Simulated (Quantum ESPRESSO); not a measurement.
# Bands by layer and vacuum level of bilayer T-SnSe2, part 3 of 8

How far below the vacuum do the levels of bilayer T-SnSe2 lie, and where along the normal do they sit?

Quantum ESPRESSO 7.5; DFT, PBEsol, plane waves, ultrasoft GBRV pseudopotentials, scalar-relativistic (the session's first sound run).

So far, gap on the k-mesh (eV): step 2 (the crystal that the slab is cut from: self-consistent run) 0.636.

### 4. Projected DOS and spectra

projwfc.x splits the states by atom and shell, which the spectra need, since each shell has its own cross section.

File projwfc.in:

```
&projwfc
  prefix = 'pes'
  outdir = './tmp'
  filpdos = 'pes'
  ngauss = 0
  degauss = 0.00735
  DeltaE = 0.05
  Emin = -23.11
  Emax = 18.89
/
```

Command:

```console
OMP_NUM_THREADS=1 mpirun -n 4 projwfc.x -nk 4 -in projwfc.in > projwfc.out
```

The log of the run:

```text
[banner, memory and clock lines left out]
Program PROJWFC v.7.5 starts

          URL

     ./tmp/pes.save/

     IMPORTANT: XC functional enforced from input :
     Exchange-correlation= PBESOL
                           (   1   4  10   8   0   0   0)
     Any further DFT definition will be discarded
     Please, verify this is what you really want

     G-vector sticks info

     Gaussian broadening (read from input): ngauss,degauss=   0    0.007350

     Calling projwave ....

  Problem Sizes
  natomwfc =           17
  nbnd     =           25
  nkstot   =          100
  npwx     =         2255
  nkb      =           54

     Atomic states used for projection
     (read from pseudopotential files):

     state #   1: atom   1 (Sn ), wfc  1 (l=2 m= 1)
     state #   2: atom   1 (Sn ), wfc  1 (l=2 m= 2)
     state #   3: atom   1 (Sn ), wfc  1 (l=2 m= 3)
     state #   4: atom   1 (Sn ), wfc  1 (l=2 m= 4)
     state #   5: atom   1 (Sn ), wfc  1 (l=2 m= 5)
     state #   6: atom   1 (Sn ), wfc  2 (l=0 m= 1)
     state #   7: atom   1 (Sn ), wfc  3 (l=1 m= 1)
     state #   8: atom   1 (Sn ), wfc  3 (l=1 m= 2)
     state #   9: atom   1 (Sn ), wfc  3 (l=1 m= 3)
     state #  10: atom   2 (Se ), wfc  1 (l=0 m= 1)
     state #  11: atom   2 (Se ), wfc  2 (l=1 m= 1)
     state #  12: atom   2 (Se ), wfc  2 (l=1 m= 2)
     state #  13: atom   2 (Se ), wfc  2 (l=1 m= 3)
     state #  14: atom   3 (Se ), wfc  1 (l=0 m= 1)
     state #  15: atom   3 (Se ), wfc  2 (l=1 m= 1)
     state #  16: atom   3 (Se ), wfc  2 (l=1 m= 2)
     state #  17: atom   3 (Se ), wfc  2 (l=1 m= 3)

 k =   0.0000000000  0.0000000000  0.0000000000
==== e(   1) =   -14.66605 eV ====
     psi = 0.363*[#   4]+0.363*[#   5]+0.134*[#   2]+0.134*[#   3]+0.001*[#  12]
          +0.001*[#  13]+0.001*[#  16]+0.001*[#  17]
    |psi|^2 = 1.000
==== e(   2) =   -14.66605 eV ====
     psi = 0.363*[#   4]+0.363*[#   5]+0.134*[#   2]+0.134*[#   3]+0.001*[#  12]
          +0.001*[#  13]+0.001*[#  16]+0.001*[#  17]
    |psi|^2 = 1.000
==== e(   3) =   -14.62551 eV ====
     psi = 0.998*[#   1]
    |psi|^2 = 1.000
==== e(   4) =   -14.61031 eV ====
     psi = 0.365*[#   2]+0.365*[#   3]+0.135*[#   4]+0.135*[#   5]
    |psi|^2 = 1.000
==== e(   5) =   -14.61031 eV ====
     psi = 0.365*[#   2]+0.365*[#   3]+0.135*[#   4]+0.135*[#   5]
    |psi|^2 = 1.000
==== e(   6) =    -7.51183 eV ====
     psi = 0.349*[#  10]+0.349*[#  14]+0.280*[#   6]+0.010*[#  11]+0.010*[#  15]

    |psi|^2 = 0.998
==== e(   7) =    -5.71993 eV ====
     psi = 0.398*[#  10]+0.398*[#  14]+0.201*[#   7]+0.001*[#  11]+0.001*[#  15]

    |psi|^2 = 0.999
==== e(   8) =     0.40831 eV ====
     psi = 0.266*[#  11]+0.266*[#  15]+0.261*[#   6]+0.101*[#  10]+0.101*[#  14]
          +0.001*[#   1]
    |psi|^2 = 0.996
==== e(   9) =     5.82152 eV ====
     psi = 0.193*[#  12]+0.193*[#  13]+0.193*[#  16]+0.193*[#  17]+0.110*[#   8]
          +0.110*[#   9]
    |psi|^2 = 0.993
==== e(  10) =     5.82152 eV ====
     psi = 0.193*[#  12]+0.193*[#  13]+0.193*[#  16]+0.193*[#  17]+0.110*[#   8]
          +0.110*[#   9]
    |psi|^2 = 0.993
==== e(  11) =     6.13225 eV ====
     psi = 0.245*[#  12]+0.245*[#  13]+0.245*[#  16]+0.245*[#  17]+0.001*[#   4]
          +0.001*[#   5]
    |psi|^2 = 0.983
==== e(  12) =     6.13225 eV ====
     psi = 0.245*[#  12]+0.245*[#  13]+0.245*[#  16]+0.245*[#  17]+0.001*[#   4]
          +0.001*[#   5]
    |psi|^2 = 0.983
==== e(  13) =     6.52520 eV ====
     psi = 0.447*[#  11]+0.447*[#  15]+0.064*[#   7]+0.017*[#  10]+0.017*[#  14]

    |psi|^2 = 0.994
==== e(  14) =     7.51434 eV ====
     psi = 0.444*[#   6]+0.207*[#  11]+0.207*[#  15]+0.048*[#  10]+0.048*[#  14]

    |psi|^2 = 0.954
==== e(  15) =     9.36443 eV ====
     psi = 0.667*[#   7]+0.077*[#  10]+0.077*[#  14]+0.038*[#  11]+0.038*[#  15]

    |psi|^2 = 0.896
==== e(  16) =    11.10616 eV ====
     psi = 0.366*[#   8]+0.366*[#   9]+0.053*[#  12]+0.053*[#  13]+0.053*[#  16]
          +0.053*[#  17]
    |psi|^2 = 0.945
[...]
psi = 0.366*[#   8]+0.366*[#   9]+0.053*[#  12]+0.053*[#  13]+0.053*[#  16]
          +0.053*[#  17]
[...]
psi = 0.001*[#  12]+0.001*[#  13]+0.001*[#  16]+0.001*[#  17]
[...]
psi = 0.001*[#  12]+0.001*[#  13]+0.001*[#  16]+0.001*[#  17]
[...]
psi = 0.012*[#   6]+0.010*[#  11]+0.010*[#  15]
[...]
psi = 0.050*[#   7]+0.008*[#  11]+0.008*[#  15]+0.006*[#  10]+0.006*[#  14]

[...]
psi = 0.002*[#  12]+0.002*[#  13]+0.002*[#  16]+0.002*[#  17]
[...]
psi = 0.002*[#  12]+0.002*[#  13]+0.002*[#  16]+0.002*[#  17]
[...]
psi = 0.013*[#   8]+0.013*[#   9]+0.002*[#  12]+0.002*[#  13]+0.002*[#  16]
          +0.002*[#  17]
[...]
k =   0.0000000000  0.0000000000  0.1035147762
[...]
+0.001*[#  13]+0.001*[#  16]+0.001*[#  17]
[...]
+0.001*[#  13]+0.001*[#  16]+0.001*[#  17]
[...]
psi = 0.998*[#   1]
[...]
psi = 0.365*[#   2]+0.365*[#   3]+0.135*[#   4]+0.135*[#   5]
[...]
psi = 0.365*[#   2]+0.365*[#   3]+0.135*[#   4]+0.135*[#   5]
[...]
+0.002*[#   7]
[...]
+0.002*[#   6]
[...]
+0.001*[#   1]
[...]
+0.104*[#   9]
[...]
+0.104*[#   9]
[...]
+0.024*[#  14]
[...]
+0.003*[#   9]+0.001*[#   4]+0.001*[#   5]
[...]
+0.003*[#   9]+0.001*[#   4]+0.001*[#   5]
[...]
+0.037*[#  14]
[...]
+0.009*[#   6]
[...]
psi = 0.003*[#  11]+0.003*[#  15]
[...]
psi = 0.001*[#  12]+0.001*[#  13]+0.001*[#  16]+0.001*[#  17]
[...]
psi = 0.001*[#  12]+0.001*[#  13]+0.001*[#  16]+0.001*[#  17]
[...]
psi = 0.003*[#  12]+0.003*[#  13]+0.003*[#  16]+0.003*[#  17]
[...]
psi = 0.003*[#  12]+0.003*[#  13]+0.003*[#  16]+0.003*[#  17]
[...]
psi = 0.002*[#   6]+0.001*[#   7]
[...]
k =   0.0000000000  0.0000000000  0.2070295524
[...]
+0.001*[#  13]+0.001*[#  16]+0.001*[#  17]
[...]
+0.001*[#  13]+0.001*[#  16]+0.001*[#  17]
[...]
psi = 0.998*[#   1]
[...]
k =   0.0000000000  0.1924500897  0.1035147762
[...]
+0.011*[#  12]+0.011*[#  13]+0.011*[#  16]+0.011*[#  17]
[...]
psi = 0.003*[#  11]+0.003*[#  15]
[...]
+0.003*[#  16]+0.003*[#  17]+0.001*[#   8]+0.001*[#   9]
[...]
psi = 0.016*[#   7]+0.001*[#  10]+0.001*[#  14]
[...]
k =   0.0000000000  0.1924500897  0.2070295524
[...]
+0.018*[#  12]+0.018*[#  13]+0.018*[#  16]+0.018*[#  17]
[...]
+0.002*[#  17]+0.001*[#  10]+0.001*[#  14]
[...]
+0.002*[#  12]+0.002*[#  13]+0.002*[#  16]+0.002*[#  17]
[...]
psi = 0.013*[#   7]+0.001*[#  10]+0.001*[#  14]
[...]
k =   0.0000000000  0.1924500897 -0.3105443286
[...]
+0.001*[#  12]+0.001*[#  13]+0.001*[#  16]+0.001*[#  17]
[...]
+0.022*[#  12]+0.022*[#  13]+0.022*[#  16]+0.022*[#  17]
[...]
psi = 0.002*[#   7]+0.002*[#  11]+0.002*[#  15]
[...]
psi = 0.008*[#   7]+0.001*[#  10]+0.001*[#  14]
[...]
k =   0.0000000000  0.2886751346  0.0000000000
[...]
+0.029*[#  12]+0.029*[#  13]+0.029*[#  16]+0.029*[#  17]
[...]
psi = 0.003*[#   8]+0.003*[#   9]
[...]
psi = 0.003*[#   8]+0.003*[#   9]
[...]
psi = 0.005*[#   7]
[...]
k =   0.0000000000  0.2886751346  0.1035147762
[...]
psi = 0.002*[#   8]+0.002*[#   9]
[...]
psi = 0.001*[#   8]+0.001*[#   9]
[...]
k =   0.0000000000  0.2886751346  0.2070295524
[...]
k =   0.0000000000  0.2886751346 -0.3105443286
[...]
k =   0.0000000000  0.3849001794  0.0000000000
[...]
psi = 0.006*[#   7]+0.001*[#  11]+0.001*[#  15]
[...]
psi = 0.013*[#   8]+0.013*[#   9]
[...]
k =   0.0000000000  0.3849001794  0.1035147762
[...]
psi = 0.013*[#   8]+0.013*[#   9]
[...]
psi = 0.004*[#   8]+0.004*[#   9]
[...]
k =   0.0000000000  0.3849001794  0.2070295524
[...]
psi = 0.006*[#   8]+0.006*[#   9]
[...]
k =   0.0000000000  0.3849001794 -0.3105443286
[...]
psi = 0.005*[#   7]+0.002*[#   6]
[...]
psi = 0.002*[#   8]+0.002*[#   9]
[...]
k =   0.0000000000  0.4811252243  0.0000000000
[...]
+0.004*[#  17]+0.001*[#  11]+0.001*[#  15]
[...]
psi = 0.022*[#   7]
[...]
+0.001*[#  10]+0.001*[#  14]+0.001*[#   6]
[...]
+0.003*[#  16]+0.003*[#  17]+0.002*[#  10]+0.002*[#  14]
[...]
k =   0.0000000000  0.4811252243  0.1035147762
[...]
+0.005*[#  10]+0.005*[#  14]+0.002*[#  11]+0.002*[#  15]
[...]
+0.002*[#   3]+0.002*[#   8]+0.002*[#   9]
[...]
psi = 0.340*[#   6]+0.094*[#  11]+0.094*[#  15]+0.092*[#  12]+0.
[... cut ...]
[...]
psi = 0.286*[#   4]+0.286*[#   5]+0.213*[#   2]+0.213*[#   3]
[...]
psi = 0.002*[#  11]+0.002*[#  15]
[...]
k =   0.0000000000  0.3849001794 -0.1035147762
[...]
+0.004*[#  10]+0.004*[#  14]+0.001*[#  11]+0.001*[#  15]
[...]
psi = 0.360*[#   2]+0.360*[#   3]+0.138*[#   4]+0.138*[#   5]
[...]
psi = 0.362*[#   4]+0.362*[#   5]+0.138*[#   2]+0.138*[#   3]
[...]
+0.026*[#  17]+0.002*[#  10]+0.002*[#  14]
[...]
+0.001*[#  13]+0.001*[#  16]+0.001*[#  17]
[...]
psi = 0.007*[#   8]+0.007*[#   9]
[...]
+0.004*[#  16]+0.004*[#  17]+0.001*[#  10]+0.001*[#  14]
[...]
k =   0.0000000000  0.3849001794 -0.2070295524
[...]
+0.004*[#  10]+0.004*[#  14]+0.001*[#  11]+0.001*[#  15]
[...]
psi = 0.360*[#   2]+0.360*[#   3]+0.138*[#   4]+0.138*[#   5]
[...]
psi = 0.362*[#   4]+0.362*[#   5]+0.138*[#   2]+0.138*[#   3]
[...]
+0.001*[#  11]+0.001*[#  15]
[...]
+0.002*[#   8]+0.002*[#   9]+0.002*[#  10]+0.002*[#  14]
[...]
psi = 0.007*[#   8]+0.007*[#   9]
[...]
k =   0.0000000000  0.4811252243 -0.1035147762
[...]
+0.005*[#  10]+0.005*[#  14]+0.002*[#  11]+0.002*[#  15]
[...]
psi = 0.401*[#   2]+0.401*[#   3]+0.097*[#   4]+0.097*[#   5]
[...]
psi = 0.402*[#   4]+0.402*[#   5]+0.098*[#   2]+0.098*[#   3]
[...]
+0.004*[#  11]+0.004*[#  15]
[...]
+0.004*[#   9]
[...]
+0.025*[#  14]+0.002*[#   6]
[...]
+0.066*[#  16]+0.066*[#  17]+0.027*[#   8]+0.027*[#   9]+0.017*[#  10]
          +0.017*[#  14]+0.004*[#   6]
[...]
+0.163*[#   9]
[...]
+0.043*[#  17]+0.014*[#   6]+0.004*[#   8]+0.004*[#   9]+0.002*[#  10]
          +0.002*[#  14]
[...]
+0.002*[#   3]
[...]
+0.070*[#  11]+0.070*[#  15]+0.030*[#   8]+0.030*[#   9]+0.010*[#   7]
          +0.010*[#  10]+0.010*[#  14]
[...]
+0.043*[#  10]+0.043*[#  14]+0.011*[#   6]+0.008*[#  12]+0.008*[#  13]
          +0.008*[#  16]+0.008*[#  17]
[...]
+0.010*[#  11]+0.010*[#  15]+0.010*[#   8]+0.010*[#   9]+0.003*[#   6]
          +0.002*[#  10]+0.002*[#  14]
[...]
+0.079*[#  17]
[...]
+0.036*[#  12]+0.036*[#  13]+0.036*[#  16]+0.036*[#  17]+0.029*[#   6]
          +0.010*[#  10]+0.010*[#  14]
[...]
psi = 0.041*[#   7]+0.007*[#   8]+0.007*[#   9]+0.005*[#  12]+0.005*[#  13]
          +0.005*[#  16]+0.005*[#  17]+0.002*[#   6]+0.001*[#  11]+0.001*[#  15]

[...]
psi = 0.022*[#   7]+0.007*[#   6]+0.003*[#  12]+0.003*[#  13]+0.003*[#  16]
          +0.003*[#  17]+0.002*[#   8]+0.002*[#   9]
    |psi|^2 = 0.047
==== e(  21) =    18.28606 eV ====
     psi = 0.048*[#   7]+0.004*[#  12]+0.004*[#  13]+0.004*[#  16]+0.004*[#  17]
          +0.002*[#   6]+0.002*[#  11]+0.002*[#  15]
    |psi|^2 = 0.070
==== e(  22) =    18.61428 eV ====
     psi = 0.018*[#   8]+0.018*[#   9]+0.002*[#  12]+0.002*[#  13]+0.002*[#  16]
          +0.002*[#  17]
    |psi|^2 = 0.044
==== e(  23) =    19.13693 eV ====
     psi = 0.030*[#   8]+0.030*[#   9]+0.009*[#  11]+0.009*[#  15]+0.005*[#  10]
          +0.005*[#  14]+0.002*[#  12]+0.002*[#  13]+0.002*[#  16]+0.002*[#  17]
          +0.001*[#   7]
    |psi|^2 = 0.100
==== e(  24) =    19.78684 eV ====
     psi = 0.008*[#   8]+0.008*[#   9]+0.001*[#  12]+0.001*[#  13]+0.001*[#  16]
          +0.001*[#  17]
    |psi|^2 = 0.022
==== e(  25) =    19.92974 eV ====
     psi = 0.009*[#   7]+0.002*[#  11]+0.002*[#  15]+0.001*[#  12]+0.001*[#  13]
          +0.001*[#  16]+0.001*[#  17]+0.001*[#   6]
    |psi|^2 = 0.022

 k =   0.0000000000  0.4811252243 -0.2070295524
==== e(   1) =   -14.72397 eV ====
     psi = 0.252*[#   2]+0.252*[#   3]+0.232*[#   4]+0.232*[#   5]+0.017*[#   1]
          +0.005*[#  10]+0.005*[#  14]+0.002*[#  11]+0.002*[#  15]
    |psi|^2 = 1.000
==== e(   2) =   -14.64573 eV ====
     psi = 0.401*[#   2]+0.401*[#   3]+0.097*[#   4]+0.097*[#   5]
    |psi|^2 = 1.000
==== e(   3) =   -14.63268 eV ====
     psi = 0
```

It took 1.4 s on 4 MPI ranks of Intel Xeon 6975P-C (Granite Rapids), shared host.

Numbers from this step:

```yaml
zero_of_energy: valence-band maximum
gap_from_the_dos_mesh: 0.636 eV
share_of_occupied_states_in_no_projected_shell: 0.0039 of the occupied states in the window
```

Simulated valence spectra by photon energy, shown to 13 eV, since a deeper line would dwarf them at some energies; the 100 % can be that line's tail at the edge; this run's widths, added to any smearing of the DOS itself: Gaussian 0.1 eV, Lorentzian 0.2 eV. Intensity against binding energy, zero at the valence-band maximum; values in % of the maximum within 13 eV:

```
binding energy (eV)  21.2 eV  150 eV  900 eV  1486.7 eV  9251.7 eV
               -1.0     1.80   0.746    1.38       1.18      0.350
               -0.5     3.90    1.57    2.86       2.43      0.690
                0.0     24.6    9.62    17.3       14.7       3.88
                0.5     99.0    38.6    69.3       58.8       15.6
                1.0     70.8    28.2    50.4       43.1       12.3
                1.5     51.5    20.8    37.2       32.0       9.66
                2.0     40.2    16.6    29.8       25.9       8.57
                2.5     51.3    21.5    38.6       33.9       11.9
                3.0     50.2    21.1    38.0       33.4       11.9
                3.5     35.7    15.5    27.7       24.5       9.20
                4.0     29.9    13.1    23.5       20.8       7.93
                4.5     32.1    14.0    25.2       22.4       8.68
                5.0     9.06    4.53    7.75       6.94       3.09
                5.5     4.67    5.74    7.30       6.88       5.42
                6.0     9.39    13.3    16.3       15.5       13.1
                6.5     8.56    13.1    15.9       15.2       13.6
                7.0     11.0    15.8    19.5       18.6       16.8
                7.5     12.8    17.2    21.7       20.7       18.8
                8.0     1.30    1.73    2.36       2.20       1.81
                8.5    0.567   0.831    1.24       1.13      0.839
                9.0    0.368   0.674    1.03      0.934      0.671
                9.5    0.273   0.709    1.06      0.960      0.704
               10.0    0.217   0.907    1.26       1.16      0.905
               10.5    0.179    1.42    1.79       1.69       1.43
               11.0        -    3.06    3.45       3.34       3.07
               11.5        -    17.1    17.5       17.4       17.2
               12.0        -    85.2    85.4       85.5       85.3
               12.5        -    48.3    48.9       49.1       48.7
```

The spectra weight each projected shell by its atomic cross section (Dirac–Hartree–Slater) and angular factor, for linear light with the analyser at 0° from the polarisation. Broadening, on top of any smearing of the DOS itself: a Gaussian of 0.1 eV and a Lorentzian of 0.2 eV plus 0 times the binding energy (full widths). Curves are cut 10 eV under the photon energy, above any shell that the free atom's threshold puts out of reach, or at the lower edge of the window: 10.8 eV at 21.2 eV, 21.6 eV at 150 eV, 21.6 eV at 900 eV, 21.6 eV at 1486.7 eV and 21.6 eV at 9251.7 eV. Dipole terms alone, which is rough above 3 keV; no background, satellites or final-state effects.

Share of each shell in the spectrum's area (%), by photon energy:

```
shell  21.2 eV  150 eV  900 eV  1486.7 eV  9251.7 eV
Sn 4d      0.0     7.7    75.8       70.8       26.6
Sn 5s      0.0     7.5     1.5        2.1       10.9
Sn 5p      5.8     2.5     1.4        1.9        4.4
Se 4s      0.0    44.8     8.3       10.9       44.0
Se 4p     94.2    37.5    13.0       14.3       14.0
```

Cross sections used, in Mb an electron:

```
shell  21.2 eV  150 eV  900 eV  1486.7 eV  9251.7 eV
Sn 4d        -   0.036   0.013     0.0037     1.0e-5
Sn 5s   0.0091   0.020  0.0015     6.1e-4     1.8e-5
Sn 5p     0.64  0.0077  9.0e-4     3.7e-4     5.4e-6
Se 4s        -   0.040  0.0026     0.0011     2.4e-5
Se 4p      2.0   0.021  0.0020     6.9e-4     4.9e-6
```

[end of part 3 of 8]

[Logs are printed without paths, hosts, clocks, repeated set-up lines and the standing remarks that a program may print on its own settings, such as how far it seeks lower states.]

[Hosts, paths, dates, database ids (printed as entryN), source tags and the programs' standing remarks are cut or masked in the printed files.]

[Maps of the electrostatic potential energy from the unnamed code leave out the sawtooth potential of an applied field or a dipole correction, so their vacuum need not be flat; work functions include it.]
